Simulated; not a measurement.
## H_C (+1) in a 60-atom cell of MgB2C2 (Pnnm)

How does the lattice of MgB2C2 (Pnnm) respond to H_C at charge +1, and which states lie at the filling edge? The model is a cell of 60 host atoms with 1 C taken out and 1 H put in.

Main program and level: unnamed code; plane-wave PAW DFT, PBEsol; relaxation and single points of a defect supercell at fixed charge in a uniform background.

## (1) Set-up

The cell holds 60 atoms: 12 Mg, 24 B, 23 C and 1 H. Its edges and angles: a = 8.528 Å, b = 8.528 Å, c = 8.298 Å, α = 90.0°, β = 90.0°, γ = 65.6°. It derives from MgB2C2 (space group Pnnm). Nearest the centre at fractional (0.503, 0.718, 0.500): H34 at 0.00 Å, B28 at 1.57 Å, B49 at 1.59 Å, B29 at 1.59 Å, Mg44 at 2.33 Å, Mg24 at 2.33 Å, Mg22 at 2.39 Å, C59 at 2.72 Å. The cell carries charge +1.

Screening for the image-charge correction: ε∞ = (10.49, 6.47, 9.36), ε0 = (15.97, 10.30, 13.23), from a response run on this crystal (DFPT, PBEsol) at that run's own cell.

The cell's shortest repeat is 8.3 Å.

## (2) Geometry, PBEsol

Each atom starts 0.05 Å or so off its site in a random direction: a symmetric start keeps its symmetry, and would miss off-centre moves and Jahn–Teller distortions. Forces are taken at the zone centre alone. The cell holds 1 electron fewer than the neutral one, with a uniform background that keeps it neutral on the whole.

The input, qp1.relax_smeared/input.yaml:

```yaml
crystal:
  lattice:
    - [4.61713647, 7.17054466, 0.0]
    - [-4.61713647, 7.17054466, 0.0]
    - [0.0, 0.0, 8.29776874]
  atoms:
    - { symbol: Mg, position: [0.0, 0.5, 0.16666667] }
    - { symbol: Mg, position: [0.5, 0.0, 0.16666667] }
    - { symbol: Mg, position: [0.0, 0.0, 0.0] }
    - { symbol: Mg, position: [0.5, 0.5, 0.0] }
    - { symbol: B, position: [0.30686821, 0.42273103, 0.16666667] }
    - { symbol: B, position: [0.80686821, 0.92273103, 0.16666667] }
    - { symbol: B, position: [0.19313179, 0.07726897, 0.16666667] }
    - { symbol: B, position: [0.69313179, 0.57726897, 0.16666667] }
    - { symbol: B, position: [0.42273103, 0.80686821, 0.0] }
    - { symbol: B, position: [0.92273103, 0.30686821, 0.0] }
    - { symbol: B, position: [0.07726897, 0.69313179, 0.0] }
    - { symbol: B, position: [0.57726897, 0.19313179, 0.0] }
    - { symbol: C, position: [0.002565, 0.21825059, 0.16666667] }
    - { symbol: C, position: [0.502565, 0.71825059, 0.16666667] }
    - { symbol: C, position: [0.497435, 0.28174941, 0.16666667] }
    - { symbol: C, position: [0.997435, 0.78174941, 0.16666667] }
    - { symbol: C, position: [0.21825059, 0.502565, 0.0] }
    - { symbol: C, position: [0.71825059, 0.002565, 0.0] }
    - { symbol: C, position: [0.28174941, 0.997435, 0.0] }
    - { symbol: C, position: [0.78174941, 0.497435, 0.0] }
    - { symbol: Mg, position: [0.0, 0.5, 0.5] }
    - { symbol: Mg, position: [0.5, 0.0, 0.5] }
    - { symbol: Mg, position: [0.0, 0.0, 0.33333333] }
    - { symbol: Mg, position: [0.5, 0.5, 0.33333333] }
    - { symbol: B, position: [0.30686821, 0.42273103, 0.5] }
    - { symbol: B, position: [0.80686821, 0.92273103, 0.5] }
    - { symbol: B, position: [0.19313179, 0.07726897, 0.5] }
    - { symbol: B, position: [0.69313179, 0.57726897, 0.5] }
    - { symbol: B, position: [0.42273103, 0.80686821, 0.33333333] }
    - { symbol: B, position: [0.92273103, 0.30686821, 0.33333333] }
    - { symbol: B, position: [0.07726897, 0.69313179, 0.33333333] }
    - { symbol: B, position: [0.57726897, 0.19313179, 0.33333333] }
    - { symbol: C, position: [0.002565, 0.21825059, 0.5] }
    - { symbol: H, position: [0.502565, 0.71825059, 0.5] }
    - { symbol: C, position: [0.497435, 0.28174941, 0.5] }
    - { symbol: C, position: [0.997435, 0.78174941, 0.5] }
    - { symbol: C, position: [0.21825059, 0.502565, 0.33333333] }
    - { symbol: C, position: [0.71825059, 0.002565, 0.33333333] }
    - { symbol: C, position: [0.28174941, 0.997435, 0.33333333] }
    - { symbol: C, position: [0.78174941, 0.497435, 0.33333333] }
    - { symbol: Mg, position: [0.0, 0.5, 0.83333333] }
    - { symbol: Mg, position: [0.5, 0.0, 0.83333333] }
    - { symbol: Mg, position: [0.0, 0.0, 0.66666667] }
    - { symbol: Mg, position: [0.5, 0.5, 0.66666667] }
    - { symbol: B, position: [0.30686821, 0.42273103, 0.83333333] }
    - { symbol: B, position: [0.80686821, 0.92273103, 0.83333333] }
    - { symbol: B, position: [0.19313179, 0.07726897, 0.83333333] }
    - { symbol: B, position: [0.69313179, 0.57726897, 0.83333333] }
    - { symbol: B, position: [0.42273103, 0.80686821, 0.66666667] }
    - { symbol: B, position: [0.92273103, 0.30686821, 0.66666667] }
    - { symbol: B, position: [0.07726897, 0.69313179, 0.66666667] }
    - { symbol: B, position: [0.57726897, 0.19313179, 0.66666667] }
    - { symbol: C, position: [0.002565, 0.21825059, 0.83333333] }
    - { symbol: C, position: [0.502565, 0.71825059, 0.83333333] }
    - { symbol: C, position: [0.497435, 0.28174941, 0.83333333] }
    - { symbol: C, position: [0.997435, 0.78174941, 0.83333333] }
    - { symbol: C, position: [0.21825059, 0.502565, 0.66666667] }
    - { symbol: C, position: [0.71825059, 0.002565, 0.66666667] }
    - { symbol: C, position: [0.28174941, 0.997435, 0.66666667] }
    - { symbol: C, position: [0.78174941, 0.497435, 0.66666667] }
  host:
    repeats: [1, 1, 3]
    atoms:
      - { symbol: Mg, position: [0.0, 0.5, 0.5] }
      - { symbol: Mg, position: [0.5, 0.0, 0.5] }
      # ... 18 more atoms of the perfect host
total_charge: 1
basis:
  ecutwfc: 420
  xc_grid: 2
hamiltonian:
  xc: pbesol
  pseudopotentials: { kind: paw, paw: { folder: soft_1 }, xc_functional: pbe }
kpoints:
  mp_grid: { grid: [1, 1, 1] }
scf:
  occupations: { method: fermi_dirac, width: 0.01 }
  max_iter: 80
output:
  forces: true
  charged_corrections:
    epsilon: [10.49, 6.47, 9.36]
    static_epsilon: [15.97, 10.3, 13.23]
    defect_position: [0.502565, 0.718251, 0.5]
relax:
  f_tol: 0.01
  max_steps: 80
  random_displacement: { amplitude: 0.05, seed: 9489 }
checkpoint:
  write: "../qp1.relax_smeared.run"
  compress: false
  write_wavefunctions: true
  write_every: 100000
```

Run with:

```bash
$ dft run input.yaml --threads 4 --pin off --max-ram 7536MiB --backend cpu --events-out ev --progress --plain --runs-dir out
```

Numbers of over 12 decimals in the logs are rounded to 6 here.

The program printed:

```text
[... repeated set-up lines and file paths are left out, and long positions are rounded to six places ...]
Engine: dft, aarch64-unknown-linux-gnu
Pseudopotentials: kind: paw
Pseudopotential: Mg, paw, valence charge 10, recommended cutoff 420 eV (normal), soft_1/Mg.paw
Pseudopotential: B, paw, valence charge 3, recommended cutoff 420 eV (normal), soft_1/B.paw
Pseudopotential: C, paw, valence charge 4, recommended cutoff 420 eV (normal), soft_1/C.paw
Pseudopotential: H, paw, valence charge 1, recommended cutoff 420 eV (normal), soft_1/H.paw
Functional definition: PBEsol
  exchange = pbesol_x
  correlation = pbesol_c
Crystal: 60 atoms, lattice volume = 549.435 Å³
Basis set: ecut = 420 eV, 10723 PW (Γ), exchange–correlation on 120×120×120 points (8 copies of the dense FFT grid, shifted against one another)
Bands: 202, of which v1, the nominal top of the filled ones, is band 142 counted from 1 (141 counted from 0)
Symmetry: 1 space group operations
k-points: 1
Non-local potential: Mg, projectors of the file, l = 0: 3, l = 1: 2, l = 2: 1
Non-local potential: B, projectors of the file, l = 0: 2, l = 1: 2, l = 2: 1
Non-local potential: C, projectors of the file, l = 0: 2, l = 1: 2, l = 2: 1
Non-local potential: H, projectors of the file, l = 0: 2, l = 1: 1
PAW form: soft (Blöchl's): semilocal exchange-correlation on the pseudo side does not see the compensation charge
PAW frozen core: Mg, regenerated for the run's functional, and the local potential with it (the file was generated under x = pbe(κ = 0.804, μ = 0.219515), c = pbe(β = 0.066725))
PAW frozen core: B, regenerated for the run's functional, and the local potential with it (the file was generated under x = pbe(κ = 0.804, μ = 0.219515), c = pbe(β = 0.066725))
PAW frozen core: C, regenerated for the run's functional, and the local potential with it (the file was generated under x = pbe(κ = 0.804, μ = 0.219515), c = pbe(β = 0.066725))
PAW one-centre angular grid: Mg, 110 points (default); XC on 64 Gauss nodes
PAW one-centre angular grid: B, 110 points (default); XC on 64 Gauss nodes
PAW one-centre angular grid: C, 110 points (default); XC on 64 Gauss nodes
PAW one-centre angular grid: H, 110 points (default); XC on 64 Gauss nodes
Initial density: superposition of atomic densities (chi_scale 0.1, normalization cell, long waves kept (reshape's long-wave potential 0.09 eV rms))
Initial wavefunctions: pseudopotential atomic-orbital guess
Functional: x = pbesol(κ = 0.804, μ = 0.123457), c = pbesol(β = 0.046)
SCF iter   1: F=—  HF=-32336.300218 eV  |F-HF|=—  |Δ(HF+E_count)|=         —  Δρ=1.08e-1  dr2=7.98e1  ethr=3.10e-3  ⟨swp⟩=6.0  Hψ=885  notcnv=0  defer=21
preconditioner: auto → Resta (q_TF=auto, 2.444 Å⁻¹)  ε∞=3.8  [insulator: Δε(μ)=0.461 eV  Ē_g=12.885 eV  σ=0.010 eV  W_gap=1.00  n_scr=148 (ndim 8)  ℏωp=21.7 eV  f_vac=0.000  D(μ)=0.00/eV (n_scr^D=0)  ε∞_Penn≈3.8]
SCF iter   2: F=—  HF=-32316.766934 eV  |F-HF|=—  |Δ(HF+E_count)|=    1.95e1  Δρ=5.27e-2  dr2=1.98e1  ethr=3.10e-3  ⟨swp⟩=2.0  Hψ=331  notcnv=0  defer=55
SCF iter   3: F=—  HF=-32310.182876 eV  |F-HF|=—  |Δ(HF+E_count)|=    6.58e0  Δρ=7.41e-3  dr2=5.46e-1  ethr=3.10e-3  ⟨swp⟩=2.0  Hψ=331  notcnv=0  defer=55
SCF iter   4: F=—  HF=-32310.094825 eV  |F-HF|=—  |Δ(HF+E_count)|=   8.81e-2  Δρ=2.22e-3  dr2=6.57e-2  ethr=1.92e-4  ⟨swp⟩=2.0  Hψ=276  notcnv=0  defer=56
SCF iter   5: F=—  HF=-32310.088850 eV  |F-HF|=—  |Δ(HF+E_count)|=   5.98e-3  Δρ=7.24e-4  dr2=4.38e-3  ethr=2.31e-5  ⟨swp⟩=2.0  Hψ=221  notcnv=0  defer=56
SCF iter   6: F=—  HF=-32310.090350 eV  |F-HF|=—  |Δ(HF+E_count)|=   1.50e-3  Δρ=1.75e-4  dr2=1.80e-4  ethr=1.54e-6  ⟨swp⟩=2.0  Hψ=259  notcnv=0  defer=56
SCF iter   7: F=—  HF=-32310.090575 eV  |F-HF|=—  |Δ(HF+E_count)|=   2.25e-4  Δρ=4.83e-5  dr2=1.06e-5  ethr=6.35e-8  ⟨swp⟩=2.0  Hψ=337  notcnv=0  defer=56
SCF iter   8: F=-32310.090579 eV  HF=-32310.090579 eV  |F-HF|=9.51e-8  |Δ(HF+E_count)|=   4.08e-6  Δρ=1.10e-5  dr2=8.16e-7  ethr=8.80e-10  ⟨swp⟩=4.0  Hψ=598  notcnv=0
SCF 1 converged in 8 iterations: F = -32310.090579 eV  dr2 = 8.16e-7
  greatest PAW one-centre occupation: 1.000 electrons in one spin orbital (limit 2), on the Mg atom at site 23 (counted from 0), in its partial waves of l = 0
relax step   1: F+E_penalty+E_count = -32310.09057932 eV  Δ(F+E_penalty+E_count) = +0.000e0 eV  max|allowed force component| = 3.129e0 eV/Å  Δτ_max = 0.0000 Å  (8 SCF iters, dr2 threshold 2.50e-6 eV, accepted)
[... the SCF cycles and remarks between the steps are left out from here to the last step ...]
relax step   2: F+E_penalty+E_count = -32311.71988437 eV  Δ(F+E_penalty+E_count) = -1.629e0 eV  max|allowed force component| = 1.607e0 eV/Å  Δτ_max = 0.1906 Å  (5 SCF iters, dr2 threshold 1.00e-4 eV, accepted)
relax step   3: F+E_penalty+E_count = -32312.30633316 eV  Δ(F+E_penalty+E_count) = -5.864e-1 eV  max|allowed force component| = 5.040e-1 eV/Å  Δτ_max = 0.1969 Å  (5 SCF iters, dr2 threshold 1.00e-4 eV, accepted)
relax step   4: F+E_penalty+E_count = -32312.44774605 eV  Δ(F+E_penalty+E_count) = -1.414e-1 eV  max|allowed force component| = 5.997e-1 eV/Å  Δτ_max = 0.1961 Å  (5 SCF iters, dr2 threshold 2.50e-5 eV, accepted)
relax step   5: F+E_penalty+E_count = -32312.63951196 eV  Δ(F+E_penalty+E_count) = -1.918e-1 eV  max|allowed force component| = 9.158e-1 eV/Å  Δτ_max = 0.1953 Å  (5 SCF iters, dr2 threshold 3.54e-5 eV, accepted)
relax step   6: F+E_penalty+E_count = -32312.86794273 eV  Δ(F+E_penalty+E_count) = -2.284e-1 eV  max|allowed force component| = 5.207e-1 eV/Å  Δτ_max = 0.1952 Å  (5 SCF iters, dr2 threshold 1.00e-4 eV, accepted)
relax step   7: F+E_penalty+E_count = -32313.03171747 eV  Δ(F+E_penalty+E_count) = -1.638e-1 eV  max|allowed force component| = 6.554e-1 eV/Å  Δτ_max = 0.1968 Å  (5 SCF iters, dr2 threshold 8.76e-5 eV, accepted)
relax step   8: F+E_penalty+E_count = -32313.10168381 eV  Δ(F+E_penalty+E_count) = -6.997e-2 eV  max|allowed force component| = 7.098e-1 eV/Å  Δτ_max = 0.1953 Å  (5 SCF iters, dr2 threshold 1.00e-4 eV, accepted)
relax step   9: F+E_penalty+E_count = -32313.15217775 eV  Δ(F+E_penalty+E_count) = -5.049e-2 eV  max|allowed force component| = 4.621e-1 eV/Å  Δτ_max = 0.2000 Å  (5 SCF iters, dr2 threshold 1.00e-4 eV, accepted)
relax step  10: F+E_penalty+E_count = -32313.17576869 eV  Δ(F+E_penalty+E_count) = -2.359e-2 eV  max|allowed force component| = 1.840e-1 eV/Å  Δτ_max = 0.1068 Å  (4 SCF iters, dr2 threshold 9.05e-5 eV, accepted)
relax step  11: F+E_penalty+E_count = -32313.18317580 eV  Δ(F+E_penalty+E_count) = -7.407e-3 eV  max|allowed force component| = 8.137e-2 eV/Å  Δτ_max = 0.0202 Å  (4 SCF iters, dr2 threshold 5.37e-6 eV, accepted)
relax step  12: F+E_penalty+E_count = -32313.18652063 eV  Δ(F+E_penalty+E_count) = -3.345e-3 eV  max|allowed force component| = 3.499e-2 eV/Å  Δτ_max = 0.0201 Å  (5 SCF iters, dr2 threshold 1.05e-6 eV, accepted)
relax step  13: F+E_penalty+E_count = -32313.18736725 eV  Δ(F+E_penalty+E_count) = -8.466e-4 eV  max|allowed force component| = 1.819e-2 eV/Å  Δτ_max = 0.0229 Å  (5 SCF iters, dr2 threshold 2.26e-7 eV, accepted)
relax step  14: F+E_penalty+E_count = -32313.18750187 eV  Δ(F+E_penalty+E_count) = -1.346e-4 eV  max|allowed force component| = 1.007e-2 eV/Å  Δτ_max = 0.0036 Å  (5 SCF iters, accepted)
SCF iter   1: F=—  HF=-32313.187515 eV  |F-HF|=—  |Δ(HF+E_count)|=         —  Δρ=1.08e-4  dr2=6.93e-5  ethr=1.60e-7  ⟨swp⟩=4.0  Hψ=428  notcnv=0  defer=56
SCF iter   2: F=—  HF=-32313.187540 eV  |F-HF|=—  |Δ(HF+E_count)|=   2.53e-5  Δρ=5.28e-5  dr2=1.22e-5  ethr=2.44e-8  ⟨swp⟩=1.0  Hψ=233  notcnv=0  defer=56
SCF iter   3: F=—  HF=-32313.187537 eV  |F-HF|=—  |Δ(HF+E_count)|=   3.52e-6  Δρ=9.70e-6  dr2=4.72e-7  ethr=4.30e-9  ⟨swp⟩=2.0  Hψ=275  notcnv=0  defer=56
SCF iter   4: F=-32313.187536 eV  HF=-32313.187537 eV  |F-HF|=5.82e-9  |Δ(HF+E_count)|=   8.37e-8  Δρ=2.42e-6  dr2=2.93e-8  ethr=3.52e-11  ⟨swp⟩=4.0  Hψ=619  notcnv=0
SCF 15 converged in 4 iterations: F = -32313.187536 eV  dr2 = 2.93e-8
relax step  15: F+E_penalty+E_count = -32313.18753650 eV  Δ(F+E_penalty+E_count) = -3.463e-5 eV  max|allowed force component| = 2.262e-3 eV/Å  Δτ_max = 0.0025 Å  (4 SCF iters, accepted)
NSCF: frozen V_eff on 1 k-points
the band table was solved once a step of the walk had ended and its energy, with any forces and stress, was formed, with the checks that follow a solve (910 applications of the Hamiltonian). They found nothing against the state; [...]
SCF converged after 4 iterations
Free energy (F): -32313.187536 eV
Harris-Foulkes:  -32313.187537 eV  (|F-HF|=5.82e-9)
Internal energy: -32313.187536 eV  (E = F + TS)
E sigma→0 (E₀):  -32313.187536 eV
Fermi energy:    8.471372 eV
--- Per-component energies (eV) ---
  E_band       = -3701.432434
  E_kinetic    = 4061.330833
  E_local      = -23598.739404  (includes V_loc(G=0)·N_el)
  E_nonlocal   = 3075.581574
  E_hartree    = 8087.483471
  E_xc         = -2187.059836
  E_vxc        = -2681.703212  (∫ρ·V_xc dr)
  E_paw        = -7480.270570  (= ΣΔE_a)
  E_vpaw       = -732.868745  (= ΣTr[D̂ρ^β])
  E_aug_tail   = -0.002063  (compensation charges beyond the density's cutoff)
  E_ewald      = -14273.056262
  E_core_change = 1.544721  (= ΣΔE_core)
  E_smearing   = -0.000000  (= −TS)
  E_closure    = -0.000000  (closes the sum)
  E_deformation_potential = 16.415575  (in the stress; not in F)
  Σ components = -32313.187536   (vs F -32313.187536, Δ=0.00e0)
--- Forces (eV/Å), atoms counted from 1 ---
  atom   1  Mg     0.00036637    -0.00029514     0.00011715
  atom   2  Mg    -0.00060816    -0.00040857    -0.00000338
  [... 19 atoms left out ...]
  atom  22  Mg    -0.00054002    -0.00156079     0.00010502
  [... 1 atom left out ...]
  atom  24  Mg    -0.00019103     0.00035303     0.00150242
  [... 3 atoms left out ...]
  atom  28  B     -0.00181055    -0.00073936     0.00036375
  atom  29  B      0.00005937     0.00076673    -0.00186962
  [... 4 atoms left out ...]
  atom  34  H     -0.00064377     0.00043283    -0.00016013
  [... 5 atoms left out ...]
  atom  40  C      0.00071349    -0.00144323    -0.00136389
  [... 3 atoms left out ...]
  atom  44  Mg     0.00009142     0.00050242    -0.00142956
  [... 4 atoms left out ...]
  atom  49  B      0.00060680     0.00044959     0.00003436
  [... 9 atoms left out ...]
  atom  59  C      0.00004229    -0.00135352    -0.00069473
  atom  60  C      0.00109339    -0.00153914     0.00142709
  max |Σ_I F_I| component: 1.98e-4 eV/Å
--- Charged-cell corrections in eV (Makov–Payne, q = +1.000 e, ε = [15.970, 10.300, 13.230]) ---
  F (periodic)     = -32313.187536  (uncorrected; the corrections below are reported, never added to it)
  E_corr1          = +0.193788  (monopole, q²α_M/2ε̄L, of the cell on which ε is isotropic)
  F Makov-Payne    = -32312.993748  (F + E_corr1; no measured alignment; for a localised charge, not one spread in a band: unchecked)
  no potential alignment in this run, which stands beside a crystal: run the host's input off dft write-host-input, and read the two finished runs by dft place-levels (neither reads a slab, a wire or a sheet, whose cell leaves a vacuum)
--- Band table (eV) ---
  k-point 0: bands = ["-67.0464", "-66.9472", "-66.9434", "-66.8270", [... 194 left out ...] "16.7568", "16.8912", "16.9024", "16.9564"]
--- Relaxed structure (15 steps of the walk, 15 accepted, 0 SCFs on fresh bases) ---
  F+E_penalty+E_count = -32313.18753650 eV   max|allowed force component| = 2.262e-3 eV/Å
  atoms:
    - { symbol: Mg, position: [0.001421, 0.501145, 0.165404] }
    - { symbol: Mg, position: [0.497761, 0.004152, 0.165526] }
    [... 19 atoms left out ...]
    - { symbol: Mg, position: [0.496036, -0.000176, 0.499380] }
    [... 1 atom left out ...]
    - { symbol: Mg, position: [0.506747, 0.496874, 0.335178] }
    [... 3 atoms left out ...]
    - { symbol: B, position: [0.704284, 0.591645, 0.499372] }
    - { symbol: B, position: [0.405642, 0.808221, 0.310546] }
    [... 4 atoms left out ...]
    - { symbol: H, position: [0.669252, 0.749073, 0.499382] }
    [... 5 atoms left out ...]
    - { symbol: C, position: [0.779041, 0.498937, 0.332830] }
    [... 3 atoms left out ...]
    - { symbol: Mg, position: [0.506722, 0.496897, 0.663567] }
    [... 4 atoms left out ...]
    - { symbol: B, position: [0.405629, 0.808248, 0.688244] }
    [... 9 atoms left out ...]
    - { symbol: C, position: [0.278451, 0.990982, 0.664357] }
    - { symbol: C, position: [0.779033, 0.498938, 0.665919] }
```

The job ended after 27 s (4 threads of Arm Neoverse V2, shared host; peak memory 0.69 GiB; 95 s of CPU time).

Relaxation path:

```
step  energy less that of the first step (eV)  largest force component (eV/Å)
   1                                   0.0000                          3.1294
   2                                  -1.6293                          1.6070
   3                                  -2.2158                          0.5040
   4                                  -2.3572                          0.5997
   5                                  -2.5489                          0.9158
   6                                  -2.7774                          0.5207
   7                                  -2.9411                          0.6554
   8                                  -3.0111                          0.7098
   9                                  -3.0616                          0.4621
  10                                  -3.0852                          0.1840
  11                                  -3.0926                          0.0814
  12                                  -3.0959                          0.0350
  13                                  -3.0968                          0.0182
  14                                  -3.0969                          0.0101
  15                                  -3.0970                          0.0023
```

The atoms that moved most (Å, from the sites as typed, ahead of the random displacement, the mean shift of all atoms taken out):

```
atom      dx      dy      dz  length
 H34   0.627   1.405   0.000   1.539
 B49  -0.086  -0.124   0.184   0.238
 B29  -0.086  -0.124  -0.184   0.238
 B28  -0.016   0.172   0.000   0.173
Mg23  -0.070  -0.077  -0.003   0.104
Mg43  -0.070  -0.077   0.003   0.104
 B27  -0.005  -0.094   0.000   0.095
 Mg3  -0.063  -0.060   0.000   0.087
```

The largest force component ends at 0.0023 eV/Å, within the tolerance of 0.01 eV/Å. The energy fell by 3.10 eV, counted from the randomly displaced start.

Neighbours of H34 at the end:

```
atom  distance (Å)
 B28         1.249
Mg22         2.035
 B26         2.179
 C60         2.384
 C40         2.384
 B29         2.613
 B49         2.613
 C38         2.708
 C58         2.708
```

Among the atoms that came to bonding distance: B28–H34 1.25 Å (from 1.57).

(Continued in part 2 of 2.)

[Logs are printed without paths, hosts, clocks, repeated set-up lines and the standing remarks that a program may print on its own settings, such as how far it seeks lower states.]

[Hosts, paths, dates, database ids (printed as entryN), source tags and the programs' standing remarks are cut or masked in the printed files.]

[A defect's name tells the site on which it was built; relaxed atoms can leave that site.]

[For some hosts the program warned that the k-mesh of the response run may be too coarse for force constants and the static dielectric constant; such warnings are not shown here.]
